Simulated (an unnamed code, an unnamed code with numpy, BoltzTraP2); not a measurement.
# Band extrema and thermoelectric coefficients of AlN, part 2 of 3

Aim: where do the bands of AlN have their extrema, how heavy are electrons and holes, and what Seebeck coefficient follows?

unnamed code; DFT PBEsol, scalar-relativistic, plane waves, PAW.

So far, gap on the ground-state mesh (eV): step 2 (a first look on a coarse mesh) 3.20; step 5 (k-mesh 10×10×10, smearing width 0.01 eV, other band count) 3.20.

### Step 6. Transport from the interpolated bands

The bands are interpolated by star functions and summed on a fine mesh. With rigid bands and one relaxation time τ, the Seebeck coefficient is free of τ and the conductivities scale with it.

This step: DFT PBEsol, scalar-relativistic, plane waves, PAW (unnamed code with numpy post-processing).

Numbers from this step:

```
hole density-of-states mass at 300 K     : 8.57 m_e, all valleys
electron density-of-states mass at 300 K : 0.786 m_e, all valleys; rough where light
gap used                                 : 3.196 eV
```

Rigid bands, constant relaxation time; rows that the mesh does not resolve are left out; x, y and z agree. Transport, by row, the first 40 of 48 rows:

```
T (K)  doping (cm^-3, + holes)  mu - E_VBM (eV)  S x (uV/K)  sigma/tau x (1/(Ω m s))  kappa_e/tau x (W/(m K s))  S² sigma/tau x (W/(m K² s))  R_H, B along z (cm³/C)  Lorenz number (1e-8 V²/K²)  conductivity mass (m_e)  minority/majority carriers  mean S with tau ~ 1/DOS (uV/K)
  300                 -1.00e21             3.63       -24.7                  6.67e19                    4.82e14                      4.07e10                -0.00613                        2.41                    0.423                    6.50e-62                             -13
  300                 -3.00e20            3.395       -52.6                  2.14e19                    1.50e14                      5.94e10                 -0.0205                        2.33                    0.394                    1.90e-57                           -33.5
  300                 -1.00e20            3.288      -101.8                  7.38e18                    4.74e13                      7.65e10                 -0.0612                        2.14                    0.382                    3.60e-55                           -71.5
  300                 -3.00e19            3.225      -181.3                  2.25e18                    1.33e13                      7.39e10                  -0.204                        1.97                    0.376                    1.40e-53                          -142.9
  300                 -1.00e19            3.187      -267.8                  7.53e17                    4.27e12                      5.40e10                   -0.61                        1.89                    0.374                    1.90e-52                          -225.4
  300                 -3.00e18            3.152      -368.4                  2.26e17                    1.26e12                      3.07e10                   -2.03                        1.86                    0.374                    2.40e-51                          -324.5
  300                 -1.00e18            3.122      -462.2                  7.55e16                    4.19e11                      1.61e10                    -6.1                        1.85                    0.373                    2.20e-50                          -417.8
  300                 -1.00e17            3.062      -660.2                  7.55e15                    4.18e10                       3.29e9                     -61                        1.85                    0.373                    2.30e-48                          -615.6
  300                  1.00e17           0.2261       933.9                  2.20e15                    1.09e10                       1.92e9                    45.1                        1.65                     1.28                    2.30e-48                           900.7
  300                  1.00e18           0.1666       735.4                  2.20e16                    1.09e11                      1.19e10                    4.51                        1.65                     1.28                    2.30e-50                           702.3
  300                  3.00e18           0.1381       640.8                  6.61e16                    3.27e11                      2.72e10                     1.5                        1.65                     1.28                    2.50e-51                           607.7
  300                  1.00e19           0.1069       537.2                  2.20e17                    1.09e12                      6.36e10                   0.451                        1.65                     1.28                    2.20e-52                           504.2
  300                  3.00e19           0.0781       442.8                  6.60e17                    3.28e12                      1.29e11                    0.15                        1.66                     1.28                    2.50e-53                           410.2
  300                  1.00e20           0.0458       340.1                  2.19e18                    1.10e13                      2.53e11                  0.0448                        1.67                     1.29                    2.10e-54                           308.6
  300                  3.00e20           0.0138       248.3                  6.46e18                    3.33e13                      3.99e11                  0.0147                        1.71                     1.31                    2.00e-55                           219.7
  300                  1.00e21          -0.0302       153.7                  2.07e19                    1.15e14                      4.90e11                 0.00429                        1.85                     1.36                    1.10e-56                           131.4
  600                 -1.00e21            3.625       -48.8                  6.63e19                    9.28e14                      1.58e11                -0.00614                        2.33                    0.425                    5.30e-31                           -27.6
  600                 -3.00e20            3.385       -99.6                  2.12e19                    2.73e14                      2.10e11                 -0.0205                        2.15                    0.398                    1.80e-28                           -67.9
  600                 -1.00e20            3.266      -170.3                  7.26e18                    8.61e13                      2.11e11                 -0.0612                        1.98                    0.388                    5.60e-27                          -130.6
  600                 -3.00e19            3.179        -264                  2.20e18                    2.49e13                      1.53e11                  -0.204                        1.89                    0.384                    9.80e-26                          -219.8
  600                 -1.00e19            3.116      -355.5                  7.36e17                    8.19e12                      9.30e10                  -0.612                        1.86                    0.383                    1.00e-24                          -309.8
  600                 -3.00e18            3.051      -458.2                  2.21e17                    2.45e12                      4.64e10                   -2.04                        1.84                    0.382                    1.20e-23                          -411.9
  600                 -1.00e18            2.994      -552.5                  7.37e16                    8.14e11                      2.25e10                   -6.12                        1.84                    0.382                    1.10e-22                          -506.1
  600                 -1.00e17            2.874      -750.8                  7.37e15                    8.14e10                       4.16e9                   -61.2                        1.84                    0.382                    1.10e-20                          -704.3
  600                  1.00e17            0.497        1014                  2.02e15                    2.03e10                       2.08e9                      43                        1.68                     1.39                    1.10e-20                           985.2
  600                  1.00e18            0.378         816                  2.02e16                    2.03e11                      1.35e10                     4.3                        1.68                     1.39                    1.10e-22                           786.8
  600                  3.00e18           0.3211       721.3                  6.07e16                    6.11e11                      3.16e10                    1.43                        1.68                     1.39                    1.20e-23                           692.1
  600                  1.00e19           0.2588       617.6                  2.02e17                    2.04e12                      7.72e10                    0.43                        1.68                     1.39                    1.10e-24                           588.5
  600                  3.00e19           0.2017       523.1                  6.07e17                    6.11e12                      1.66e11                   0.143                        1.68                     1.39                    1.20e-25                           493.9
  600                  1.00e20           0.1384       419.7                  2.02e18                    2.04e13                      3.56e11                  0.0429                        1.69                      1.4                    1.10e-26                           390.8
  600                  3.00e20           0.0787         326                  6.03e18                    6.17e13                      6.41e11                  0.0143                        1.71                      1.4                    1.10e-27                           297.7
  600                  1.00e21           0.0061       225.8                  1.98e19                    2.11e14                      1.01e12                 0.00424                        1.78                     1.42                    8.10e-29                           198.9
  900                 -1.00e21            3.616       -71.9                  6.57e19                    1.33e15                      3.40e11                -0.00615                        2.24                    0.429                    1.40e-20                           -42.8
  900                 -3.00e20            3.366      -137.5                  2.09e19                    3.84e14                      3.96e11                 -0.0205                        2.04                    0.404                    1.20e-18                           -98.9
  900                 -1.00e20            3.228      -217.3                  7.13e18                    1.23e14                      3.37e11                 -0.0613                        1.92                    0.395                    2.10e-17                          -173.2
  900                 -3.00e19            3.116      -315.2                  2.16e18                    3.61e13                      2.14e11                  -0.204                        1.86                    0.392                    3.00e-16                          -268.5
  900                 -1.00e19            3.025      -408.2                  7.20e17                    1.20e13                      1.20e11                  -0.613                        1.84                    0.391                    2.90e-15                          -360.6
  900                 -3.00e18            2.929      -511.3                  2.16e17                    3.58e12                      5.66e10                   -2.04                        1.84                    0.391                    3.30e-14                          -463.4
  900                 -1.00e18            2.844      -605.8                  7.21e16                    1.19e12                      2.65e10                   -6.13                        1.84                    0.391                    3.00e-13                          -557.8
  900                 -1.00e17            2.665      -804.2                  7.21e15                    1.19e11                       4.66e9                   -61.3                        1.83                    0.391                    3.00e-11                          -756.1
```

Mean of the diagonal. Table of Seebeck coefficient by p-type doping:

```
p-type doping (cm^-3)  300 K (μV/K)  600 K (μV/K)  900 K (μV/K)
               1.0e17           934          1014          1063
               1.0e18           735           816           865
               3.0e18           641           721           770
               1.0e19           537           618           666
               3.0e19           443           523           572
               1.0e20           340           420           468
               3.0e20           248           326           374
               1.0e21           154           226           273
```

The density of states by energy, zero at the valence-band maximum; read off at these points:

```
energy (eV)  density of states (states/eV/cell)
      -1.40                                1.64
      -1.20                                1.66
      -1.00                                1.69
      -0.80                                1.76
      -0.60                                1.85
      -0.54                                1.91
      -0.40                                1.40
      -0.20                               0.976
       0.00                               0.244
       0.20                                   0
       0.40                                   0
       0.60                                   0
       0.80                                   0
       1.00                                   0
       1.20                                   0
       1.40                                   0
       1.60                                   0
       1.80                                   0
       2.00                                   0
       2.20                                   0
       2.40                                   0
       2.60                                   0
       2.80                                   0
       3.00                                   0
       3.20                              0.0075
       3.40                              0.0490
       3.60                               0.075
       3.80                              0.0970
       4.00                               0.118
       4.20                               0.147
       4.40                               0.178
       4.60                               0.215
```

Settings: bands on 24×24×24 points, 2526 star functions (5 a point), sums on 120×120×120; no shift of the gap.

The thermal density-of-states mass of electrons, 0.79 mₑ, agrees with 0.78 mₑ from the curvature and the valley count.

Wall times in the study that this comes from, which may hold more runs than are used here (unnamed code, PBEsol, AlN, 2 atoms, cutoff 420 eV), all on 4 threads of Arm Neoverse V1, shared host:

| run | k-mesh | dense mesh | wall time |
| --- | --- | --- | --- |
| SCF | 8×8×8 | – | 0.37 s |
| SCF | 10×10×10 | – | 0.55 s |
| SCF, dense-mesh levels and bands, from a saved state | 10×10×10 | 24×24×24 | 2.3 s |
| SCF and states at listed k-points, from a saved state | 10×10×10 | – | 1.2 s |

(Part 2 of 3 ends here.)

[Launcher and loader lines and one remark on files are left out of these logs.]

[Logs are printed without paths, hosts, clocks, repeated set-up lines and the standing remarks that a program may print on its own settings, such as how far it seeks lower states.]

[Hosts, paths, dates, database ids (printed as entryN), source tags and the programs' standing remarks are cut or masked in the printed files.]
